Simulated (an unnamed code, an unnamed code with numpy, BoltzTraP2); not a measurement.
**ZnSe (Stilleite): deformation potentials from strained cells**

What does a small strain do to the gap and valleys of ZnSe (Stilleite)?

Program: the unnamed code. Level of theory: DFT LDA, scalar-relativistic, plane waves, PAW. Results are calculated unless marked as measured.

### Step 1. Starting point

The structure is cubic, space group F-43m (No. 216). Conventional cell: a = 5.668 Å, b = 5.668 Å, c = 5.668 Å, α = 90.00°, β = 90.00°, γ = 90.00°. Zn has 4 Se at 2.45 Å nearest. Se has 4 Zn at 2.45 Å nearest. Farther neighbours and most contacts between anions are not listed.

### Step 2. Run at the given cell

The cell keeps its given size, so that the results do not carry the functional's error in volume. Symmetry or small forces leave the ions in place.

File input.yaml:

```yaml
crystal:
  lattice:
    - [0.0, 2.8338, 2.8338]
    - [2.8338, 0.0, 2.8338]
    - [2.8338, 2.8338, 0.0]
  atoms:
    - { symbol: Zn, position: [0.0, 0.0, 0.0] }
    - { symbol: Se, position: [0.75, 0.75, 0.75] }
kpoints:
  mp_grid: { grid: [8, 8, 8] }
hamiltonian:
  xc: lda
scf:
  occupations: { method: gaussian, width: 0.02 }
output:
  forces: true
  stress: true
  eigenvalues: true
  populations: true
```

Launch:

```
$ dft run input.yaml --threads 4 --pin off --max-ram 9216MiB --backend cpu --events-out ev --progress --plain --runs-dir out
```

Numbers of over 12 decimals in the logs are rounded to 6 here.

What it wrote:

```text
Engine: dft, aarch64-unknown-linux-gnu
Pseudopotentials: kind: paw
Pseudopotential: Zn, paw, valence charge 12, recommended cutoff 420 eV (normal), Zn.paw
Pseudopotential: Se, paw, valence charge 16, recommended cutoff 420 eV (normal), Se.paw
Functional definition: SPW92
  exchange = slater_x
  correlation = pw_c
Crystal: 2 atoms, lattice volume = 45.513 Å³
Basis set: ecut = 420 eV, 893 PW (Γ)
[...]
k-point 1: bands = [... 10 lower, 0.1545, 5.0707, 6.3003, 6.3003, 8.5333, 12.0802, 12.4244, 12.4244]
  k-point 2: bands = [... 10 lower, 0.1559, 3.3368, 5.9731, 5.9731, 9.0120, 12.8032, 12.8032, 12.8548]
  k-point 28: bands = [... 10 lower, 0.4567, 1.7071, 3.6551, 3.7583, 11.8004, 11.8981, 13.2622, 14.0196]
--- Löwdin populations: 2 sites ---
  site symbol       q [e]
     0     Zn     10.7810
     1     Se     17.0164
  spilling = 0.007238 (of n_electrons = 28.000000)
[key lines of the parts left out:]
SCF converged after 6 iterations
Free energy (F): -8630.823861 eV
Fermi energy:    6.969911 eV
P = ⅓ Tr σ = -3.3952 GPa (-33.952 kbar)
```

Run time: 0.75 s. Hardware: 4 threads of Arm Neoverse V2, shared host; peak memory 0.34 GiB; 2.4 s of CPU time.

Numbers from this step:

- free energy: -8630.8239 eV
- pressure: -3.395 GPa
- energy per atom: -4315.4119 eV
- volume per atom: 22.76 Å³
- VBM k: 0, 0, 0
- CBM k: 0, 0, 0
- gap on the ground-state mesh: 1.032 eV
- direct gap on the ground-state mesh: 1.032 eV

At this level the gap is 1.03 eV on the k-mesh of the self-consistent run, which can miss the band edges.

### Step 3. Effective masses

Central differences along 13 directions give the curvature at each extremum. Two step lengths are used, which the caption names.

input.yaml, the sections that differ from step 2:

```yaml
scf:
  occupations: { method: gaussian, width: 0.01 }
  n_extra_bands: 8
output:
  eigenvalues: true
  eigenstates:
    kpoints:
      - [0.0, 0.0, 0.0]
      - [0.0, 0.003608106, 0.003608106]
      - [0.003608106, 0.0, 0.003608106]
      - [0.003608106, 0.003608106, 0.0]
      - [0.002551316, 0.002551316, 0.005102633]
      - [-0.002551316, 0.002551316, 0.0]
      - [0.002551316, 0.005102633, 0.002551316]
      - [-0.002551316, 0.0, 0.002551316]
      [... 98 more points cut here ...]
checkpoint:
  read: start.run
  write: ck
  compress: false
  write_wavefunctions: false
  write_every: 100000
# crystal, kpoints, hamiltonian: as in step 2
```

What it wrote:

```text
[...]
Crystal: 2 atoms, lattice volume = 45.513 Å³
Basis set: ecut = 420 eV, 893 PW (Γ)
Bands: 22, of which v1, the nominal top of the filled ones, is band 14 counted from 1 (13 counted from 0)
Symmetry: 24 space group operations
[...]
k-points: 29 of 512 (time reversal used)
[...]
--- Band table (eV; the first three rows and the last of 29) ---
  k-point 0: bands = [... 10 lower, 0.1559, 6.4538, 6.4538, 6.4538, 7.4855, 12.1702, 12.1702, 12.1702, ... 4 higher]
  k-point 1: bands = [... 10 lower, 0.1545, 5.0706, 6.3002, 6.3002, 8.5332, 12.0801, 12.4244, 12.4244, ... 4 higher]
  k-point 2: bands = [... 10 lower, 0.1558, 3.3367, 5.9731, 5.9731, 9.0119, 12.8032, 12.8032, 12.8548, ... 4 higher]
  k-point 28: bands = [... 10 lower, 0.4567, 1.7070, 3.6550, 3.7583, 11.8004, 11.8981, 13.2622, 14.0196, ... 4 higher]
[key lines of the parts left out:]
SCF converged after 2 iterations
Free energy (F): -8630.823861 eV
Fermi energy:    6.969717 eV
```

It took 2 s on 4 threads; peak memory 0.33 GiB.

Numbers from this step:

```yaml
gap: 1.032 eV
least_direct_gap_at_the_extrema: 1.032 eV
```

Principal masses from central differences at 0.008 and 0.03 1/Å; none where several bands meet, where no mass tensor could be fitted or where the gap at the point is too small for a parabola. Band extrema:

```tsv
band	point	k1	k2	k3	valleys in the zone	degeneracy	E - E_VBM (eV)	direct gap there (eV)	m1 (m_e)	m2 (m_e)	m3 (m_e)	DOS mass of one valley (m_e)	conductivity mass (m_e)	non-parabolicity (1/eV)
conduction	Γ	0	0	0	1	1	1.032	1.032	0.0785	0.0785	0.0785	0.0785	0.0785	0.98
valence	Γ	0	0	0	1	3	0	1.032	-	-	-	-	-	-
```

The refined gap is 1.032 eV, within a few meV of the value on the ground-state mesh. The valence top is threefold here, which spin–orbit coupling would split.

### Step 4. Strained cell: uniform, +0.5 %

Uniform scaling of the cell gives the volume potentials and the stiffness against it.

The cell differs from the one that the last finished run ended in (a 4.008 → 4.028 Å, b 4.008 → 4.028 Å, c 4.008 → 4.028 Å).

File input.yaml:

```yaml
crystal:
  lattice:
    - [0.0, 2.847969, 2.847969]
    - [2.847969, 0.0, 2.847969]
    - [2.847969, 2.847969, 0.0]
  atoms:
    - { symbol: Zn, position: [0.0, 0.0, 0.0] }
    - { symbol: Se, position: [0.75, 0.75, 0.75] }
kpoints:
  mp_grid: { grid: [6, 6, 6] }
hamiltonian:
  xc: lda
scf:
  occupations: { method: gaussian, width: 0.01 }
  n_extra_bands: 8
output:
  forces: true
  stress: true
  eigenvalues: true
  eigenstates: { kpoints: [[0.0, 0.0, 0.0], [0.0, 0.0, 0.0]] }
  write_potential: true
  volumetric_format: npy
```

What it wrote:

```text
[...]
Crystal: 2 atoms, lattice volume = 46.199 Å³
Basis set: ecut = 420 eV, 893 PW (Γ)
Bands: 22, of which v1, the nominal top of the filled ones, is band 14 counted from 1 (13 counted from 0)
[... 1 set-up line as in the run before ...]
[...]
k-points: 16 of 216 (time reversal used)
[...]
k-point 0: bands = [... 10 lower, -0.0082, 6.2548, 6.2548, 6.2548, 7.2248, 11.9710, 11.9710, 11.9710, ... 4 higher]
  k-point 1: bands = [... 10 lower, -0.0099, 4.2958, 6.0065, 6.0065, 8.5609, 11.9726, 12.3663, 12.3663, ... 4 higher]
  k-point 2: bands = [... 10 lower, -0.0021, 2.1813, 5.5867, 5.5867, 8.7134, 12.6404, 12.6404, 13.5734, ... 4 higher]
  k-point 15: bands = [... 10 lower, 0.2534, 1.5527, 3.6565, 3.7369, 10.5802, 10.9063, 14.3213, 14.6687, ... 4 higher]
[key lines of the parts left out:]
SCF converged after 6 iterations
Free energy (F): -8630.801516 eV
Fermi energy:    6.739855 eV
P = ⅓ Tr σ = -4.1790 GPa (-41.790 kbar)
```

Run time: 0.67 s. Hardware: 4 threads; peak memory 0.32 GiB; 1.9 s of CPU time.

From the run's Fermi level; bands 1 to 14 are filled. Levels at the listed points:

```tsv
k1	k2	k3	band 12 (eV)	band 13 (eV)	band 14 (eV)	band 15 (eV)	band 16 (eV)	band 17 (eV)
0	0	0	-0.485	-0.485	-0.485	0.4849	5.231	5.231
0	0	0	-0.485	-0.485	-0.485	0.4849	5.231	5.231
```

The pressure is -4.18 GPa.

The run ends at a pressure of -4.18 GPa.

### Step 5. Strained cell: uniform, -0.5 %

The same strain reversed: the difference of the two runs gives the linear term.

The cell differs from the one that the last finished run ended in (a 4.028 → 3.988 Å, b 4.028 → 3.988 Å, c 4.028 → 3.988 Å).

input.yaml, as its differences from that of step 4:

```diff
@@ -2,5 +2,5 @@
   lattice:
-    - [0.0, 2.847969, 2.847969]
-    - [2.847969, 0.0, 2.847969]
-    - [2.847969, 2.847969, 0.0]
+    - [0.0, 2.819631, 2.819631]
+    - [2.819631, 0.0, 2.819631]
+    - [2.819631, 2.819631, 0.0]
   atoms:
```

What it wrote:

```text
[...]
Crystal: 2 atoms, lattice volume = 44.834 Å³
Basis set: ecut = 420 eV, 893 PW (Γ)
Bands: 22, of which v1, the nominal top of the filled ones, is band 14 counted from 1 (13 counted from 0)
[... 1 set-up line as in the run before ...]
[...]
k-points: 16 of 216 (time reversal used)
[...]
k-point 0: bands = [... 10 lower, 0.3213, 6.6652, 6.6652, 6.6652, 7.7549, 12.3745, 12.3745, 12.3745, ... 4 higher]
  k-point 1: bands = [... 10 lower, 0.3194, 4.6714, 6.4029, 6.4029, 9.0729, 12.4193, 12.7853, 12.7853, ... 4 higher]
  k-point 2: bands = [... 10 lower, 0.3278, 2.4770, 5.9620, 5.9620, 9.1855, 13.0583, 13.0583, 14.1023, ... 4 higher]
  k-point 15: bands = [... 10 lower, 0.6036, 1.8217, 3.9469, 4.0142, 10.9719, 11.3875, 14.8310, 15.1606, ... 4 higher]
[key lines of the parts left out:]
SCF converged after 6 iterations
Free energy (F): -8630.830205 eV
Fermi energy:    7.210099 eV
P = ⅓ Tr σ = -2.5023 GPa (-25.023 kbar)
```

The job ended after 0.67 s (4 threads; peak memory 0.32 GiB; 1.9 s of CPU time).

From the run's Fermi level; bands 1 to 14 are filled. Levels at the listed points:

```tsv
k1	k2	k3	band 12 (eV)	band 13 (eV)	band 14 (eV)	band 15 (eV)	band 16 (eV)	band 17 (eV)
0	0	0	-0.5449	-0.5449	-0.5449	0.5448	5.164	5.164
0	0	0	-0.5449	-0.5449	-0.5449	0.5448	5.164	5.164
```

The pressure is -2.50 GPa.

The run ends at a pressure of -2.50 GPa.

### Step 6. Strained cell: along z, +0.5 %

A stretch along z lowers the symmetry: it can split degenerate edges and shift valleys on the z axis against those on x and y.

The cell differs from the one that the last finished run ended in (a 3.988 → 4.018 Å, b 3.988 → 4.018 Å, c 3.988 → 4.008 Å).

input.yaml, as its differences from that of step 5:

```diff
@@ -2,5 +2,5 @@
   lattice:
-    - [0.0, 2.819631, 2.819631]
-    - [2.819631, 0.0, 2.819631]
-    - [2.819631, 2.819631, 0.0]
+    - [0.0, 2.8338, 2.847969]
+    - [2.8338, 0.0, 2.847969]
+    - [2.8338, 2.8338, 0.0]
   atoms:
```

What it wrote:

```text
[...]
Crystal: 2 atoms, lattice volume = 45.741 Å³
Basis set: ecut = 420 eV, 893 PW (Γ)
Bands: 22, of which v1, the nominal top of the filled ones, is band 14 counted from 1 (13 counted from 0)
Symmetry: 8 space group operations
[...]
k-points: 30 of 216 (time reversal used)
[...]
k-point 0: bands = [... 10 lower, 0.1011, 6.3772, 6.3959, 6.3959, 7.3990, 12.1033, 12.1033, 12.1058, ... 4 higher]
  k-point 1: bands = [... 10 lower, 0.0992, 4.4193, 6.1281, 6.1455, 8.7294, 12.1188, 12.5027, 12.5069, ... 4 higher]
  k-point 2: bands = [... 10 lower, 0.1072, 2.2783, 5.6974, 5.7229, 8.8687, 12.7625, 12.7936, 13.7481, ... 4 higher]
  k-point 29: bands = [... 10 lower, 0.2742, 1.5643, 4.2243, 4.2243, 9.2263, 9.7447, 16.8161, 17.4388, ... 4 higher]
[key lines of the parts left out:]
SCF converged after 6 iterations
Free energy (F): -8630.812644 eV
Fermi energy:    6.897492 eV
P = ⅓ Tr σ = -3.6490 GPa (-36.490 kbar)
```

Elapsed: 0.99 s, on 4 threads; peak memory 0.34 GiB.

From the run's Fermi level; bands 1 to 14 are filled. Levels at the listed points:

```tsv
k1	k2	k3	band 12 (eV)	band 13 (eV)	band 14 (eV)	band 15 (eV)	band 16 (eV)	band 17 (eV)
0	0	0	-0.5203	-0.5016	-0.5016	0.5015	5.206	5.206
0	0	0	-0.5203	-0.5016	-0.5016	0.5015	5.206	5.206
```

The run ends at a pressure of -3.65 GPa.

### Step 7. Strained cell: along z, -0.5 %

The same strain reversed: the difference of the two runs gives the linear term.

The cell differs from the one that the last finished run ended in (a 4.018 → 3.998 Å, b 4.018 → 3.998 Å, γ 59.8 → 60.2°).

input.yaml, as its differences from that of step 6:

```diff
@@ -2,4 +2,4 @@
   lattice:
-    - [0.0, 2.8338, 2.847969]
-    - [2.8338, 0.0, 2.847969]
+    - [0.0, 2.8338, 2.819631]
+    - [2.8338, 0.0, 2.819631]
     - [2.8338, 2.8338, 0.0]
```

What it wrote:

```text
[...]
Crystal: 2 atoms, lattice volume = 45.286 Å³
Basis set: ecut = 420 eV, 893 PW (Γ)
Bands: 22, of which v1, the nominal top of the filled ones, is band 14 counted from 1 (13 counted from 0)
[... 1 set-up line as in the run before ...]
[...]
k-points: 30 of 216 (time reversal used)
[...]
k-point 0: bands = [... 10 lower, 0.2110, 6.5203, 6.5203, 6.5388, 7.5757, 12.2370, 12.2394, 12.2394, ... 4 higher]
  k-point 1: bands = [... 10 lower, 0.2090, 4.5445, 6.2603, 6.2777, 8.9001, 12.2677, 12.6416, 12.6475, ... 4 higher]
  k-point 2: bands = [... 10 lower, 0.2171, 2.3769, 5.8224, 5.8481, 9.0260, 12.9017, 12.9330, 13.9244, ... 4 higher]
  k-point 29: bands = [... 10 lower, 0.3956, 1.6965, 4.2893, 4.2893, 9.3119, 9.8188, 17.0887, 17.6399, ... 4 higher]
[key lines of the parts left out:]
SCF converged after 6 iterations
Free energy (F): -8630.822216 eV
Fermi energy:    7.057282 eV
P = ⅓ Tr σ = -3.0903 GPa (-30.903 kbar)
```

Run time: 1 s. Hardware: 4 threads; peak memory 0.34 GiB.

From the run's Fermi level; bands 1 to 14 are filled. Levels at the listed points:

```tsv
k1	k2	k3	band 12 (eV)	band 13 (eV)	band 14 (eV)	band 15 (eV)	band 16 (eV)	band 17 (eV)
0	0	0	-0.537	-0.537	-0.5184	0.5184	5.18	5.182
0	0	0	-0.537	-0.537	-0.5184	0.5184	5.18	5.182
```

The run ends at a pressure of -3.09 GPa.

### Step 8. Strained cell: shear along [111], +0.5 %

A shear along [111] gives the trigonal potential and C44. The ions follow it, since the sublattices can shift against each other.

The cell differs from the one that the last finished run ended in (a 3.998 → 4.028 Å, b 3.998 → 4.028 Å, c 4.008 → 4.028 Å, α 59.9 → 59.3°, β 59.9 → 59.3°, γ 60.2 → 59.3°).

input.yaml, the sections that differ from step 7:

```yaml
crystal:
  lattice:
    - [0.028338, 2.847969, 2.847969]
    - [2.847969, 0.028338, 2.847969]
    - [2.847969, 2.847969, 0.028338]
  atoms:
    - { symbol: Zn, position: [0.0, 0.0, 0.0] }
    - { symbol: Se, position: [0.75, 0.75, 0.75] }
relax:
  adjacent_minimum: "off"
  f_tol: 0.002
  max_steps: 30
# kpoints, hamiltonian, scf, output: as in step 7
```

What it wrote:

```text
[...]
k-point 31: bands = [... 10 lower, 0.3041, 1.1418, 5.6406, 5.6406, 8.9200, 12.8343, 12.8343, 14.7983, ... 4 higher]
--- Relaxed structure (4 steps of the walk, 4 accepted, 0 SCFs on fresh bases) ---
  F+E_penalty+E_count = -8630.81603667 eV   max|allowed force component| = 4.714e-4 eV/Å
  atoms:
    - { symbol: Zn, position: [-0.000728929, -0.000728929, -0.000728929] }
    - { symbol: Se, position: [0.750729, 0.750729, 0.750729] }
[key lines of the parts left out:]
SCF converged after 2 iterations
Free energy (F): -8630.816037 eV
Fermi energy:    6.986261 eV
P = ⅓ Tr σ = -3.3675 GPa (-33.675 kbar)
```

Elapsed: 2.9 s, on 4 threads; peak memory 0.36 GiB; 10 s of CPU time.

From the run's Fermi level; bands 1 to 14 are filled. Levels at the listed points:

```tsv
k1	k2	k3	band 12 (eV)	band 13 (eV)	band 14 (eV)	band 15 (eV)	band 16 (eV)	band 17 (eV)
0	0	0	-0.5848	-0.4994	-0.4994	0.4994	5.071	5.247
0	0	0	-0.5848	-0.4994	-0.4994	0.4994	5.071	5.247
```

The relaxation ends 0.3 meV an atom lower, with a largest force component of 4.7e-4 eV/Å.

### Step 9. Strained cell: shear along [111], -0.5 %

The same strain reversed: the difference of the two runs gives the linear term.

The cell differs from the one that the last finished run ended in (a 4.028 → 3.988 Å, b 4.028 → 3.988 Å, c 4.028 → 3.988 Å, α 59.3 → 60.7°, β 59.3 → 60.7°, γ 59.3 → 60.7°).

input.yaml, as its differences from that of step 8:

```diff
@@ -2,5 +2,5 @@
   lattice:
-    - [0.028338, 2.847969, 2.847969]
-    - [2.847969, 0.028338, 2.847969]
-    - [2.847969, 2.847969, 0.028338]
+    - [-0.028338, 2.819631, 2.819631]
+    - [2.819631, -0.028338, 2.819631]
+    - [2.819631, 2.819631, -0.028338]
   atoms:
```

What it wrote:

```text
[...]
Crystal: 2 atoms, lattice volume = 45.510 Å³
Basis set: ecut = 420 eV, 887 PW (Γ)
Bands: 22, of which v1, the nominal top of the filled ones, is band 14 counted from 1 (13 counted from 0)
Symmetry: 6 space group operations
[...]
k-points: 32 of 216 (time reversal used)
[...]
k-point 31: bands = [... 10 lower, 0.3256, 1.1952, 5.5308, 5.5308, 8.7026, 12.6754, 12.6754, 14.7875, ... 4 higher]
--- Relaxed structure (4 steps of the walk, 4 accepted, 0 SCFs on fresh bases) ---
  F+E_penalty+E_count = -8630.81604249 eV   max|allowed force component| = 4.252e-5 eV/Å
  atoms:
    - { symbol: Zn, position: [0.000765722, 0.000765722, 0.000765722] }
    - { symbol: Se, position: [0.749234, 0.749234, 0.749234] }
[key lines of the parts left out:]
SCF converged after 2 iterations
Free energy (F): -8630.816042 eV
Fermi energy:    6.998407 eV
P = ⅓ Tr σ = -3.3678 GPa (-33.678 kbar)
```

Wall time 2.8 s (4 threads); peak memory 0.36 GiB; 9.8 s of CPU time.

From the run's Fermi level; bands 1 to 14 are filled. Levels at the listed points:

```tsv
k1	k2	k3	band 12 (eV)	band 13 (eV)	band 14 (eV)	band 15 (eV)	band 16 (eV)	band 17 (eV)
0	0	0	-0.5663	-0.5663	-0.4875	0.4875	5.114	5.114
0	0	0	-0.5663	-0.5663	-0.4875	0.4875	5.114	5.114
```

The relaxation ends 0.3 meV an atom lower, with a largest force component of 4.3e-5 eV/Å.

### Step 10. Deformation potentials

Levels of different cells share no zero. Differences between bands need none; single edges are taken against the potential at the nuclei and a deep semicore band.

This step: DFT LDA, scalar-relativistic, plane waves, PAW (unnamed code with numpy post-processing).

Numbers from this step:

| Quantity | Value |
| --- | --- |
| bulk modulus | 55.9 GPa |
| conduction volume potential | -5.947 eV, from the deepest semicore band |
| valence volume potential | -1.957 eV, from the deepest semicore band |
| C11 | 82.6 GPa |
| C12 | 42.5 GPa |
| C44 | 40.9 GPa |
| shear deformation potential b | -1.241 eV (Bir-Pikus, valence band at Γ) |
| shear deformation potential d | -3.16 eV (Bir-Pikus, valence band at Γ) |
| effective acoustic potentials | 5.95, 4.87 eV, electrons and holes, as the scattering model takes them: the volume part, with a shear part where a uniaxial potential or b and d were obtained; below cubic symmetry the r.m.s. over the strain directions that were run, each counted once |
| volume deformation potential of the gap | -3.991 eV, dE_gap/dlnV |
| pressure coefficient of the gap | 71.4 meV/GPa |

Central differences at +-0.005; hydro per unit volume strain; trig: xy = yz = xz; mean over a degenerate set; potential at the nuclei: smooth potential under a Gaussian of 0.2 Å, mean over atoms; neither reference gives absolute potentials. Deformation, by row:

```tsv
strain	band	point	kx (Å⁻¹)	ky (Å⁻¹)	kz (Å⁻¹)	dE/d(strain), from the electrostatic potential at the nuclei (eV)	the same from the deepest semicore band (eV)	lowest branch less the mean (eV)	highest branch less the mean (eV)
hydro	conduction	Γ	0	0	0	-6.885	-5.947	-	-
hydro	valence	Γ	0	0	0	-2.895	-1.957	0	0
zz	conduction	Γ	0	0	0	-6.886	-5.951	-	-
zz	valence	Γ	0	0	0	-2.895	-1.96	-2.481	1.241
trig	conduction	Γ	0	0	0	-0.026	0.017	-	-
trig	valence	Γ	0	0	0	0.009	0.051	-10.95	5.474
```

One per cent more volume, by uniform scaling, moves the gap of 1.03 eV by -40 meV.

### Step 11. Results

| Item | Value |
| --- | --- |
| bulk modulus | 55.9 GPa |
| conduction volume potential | -5.947 eV, from the deepest semicore band |
| valence volume potential | -1.957 eV, from the deepest semicore band |
| C11 | 82.6 GPa |
| C12 | 42.5 GPa |
| C44 | 40.9 GPa |
| shear deformation potential b | -1.241 eV (Bir-Pikus, valence band at Γ) |
| shear deformation potential d | -3.16 eV (Bir-Pikus, valence band at Γ) |
| effective acoustic potentials | 5.95, 4.87 eV, electrons and holes, as the scattering model takes them: the volume part, with a shear part where a uniaxial potential or b and d were obtained; below cubic symmetry the r.m.s. over the strain directions that were run, each counted once |
| volume deformation potential of the gap | -3.991 eV, dE_gap/dlnV |
| pressure coefficient of the gap | 71.4 meV/GPa |

**Reading.** The gap changes by -3.99 eV per unit of uniform volume strain, and by 71 meV per GPa of hydrostatic pressure. Uniform shrinking of the cell opens the gap. Differences between bands need no reference. Shifts of a single edge depend on the reference, and neither one used here is absolute. Spin–orbit coupling is left out, which can shift and split bands of the heavier elements. The cell is held at the given size, where this functional leaves a pressure of -3.4 GPa; gaps, masses and elastic constants belong to that cell.

[Launcher and loader lines and one remark on files are left out of these logs.]

[Logs are printed without paths, hosts, clocks, repeated set-up lines and the standing remarks that a program may print on its own settings, such as how far it seeks lower states.]

[Hosts, paths, dates, database ids (printed as entryN), source tags and the programs' standing remarks are cut or masked in the printed files.]
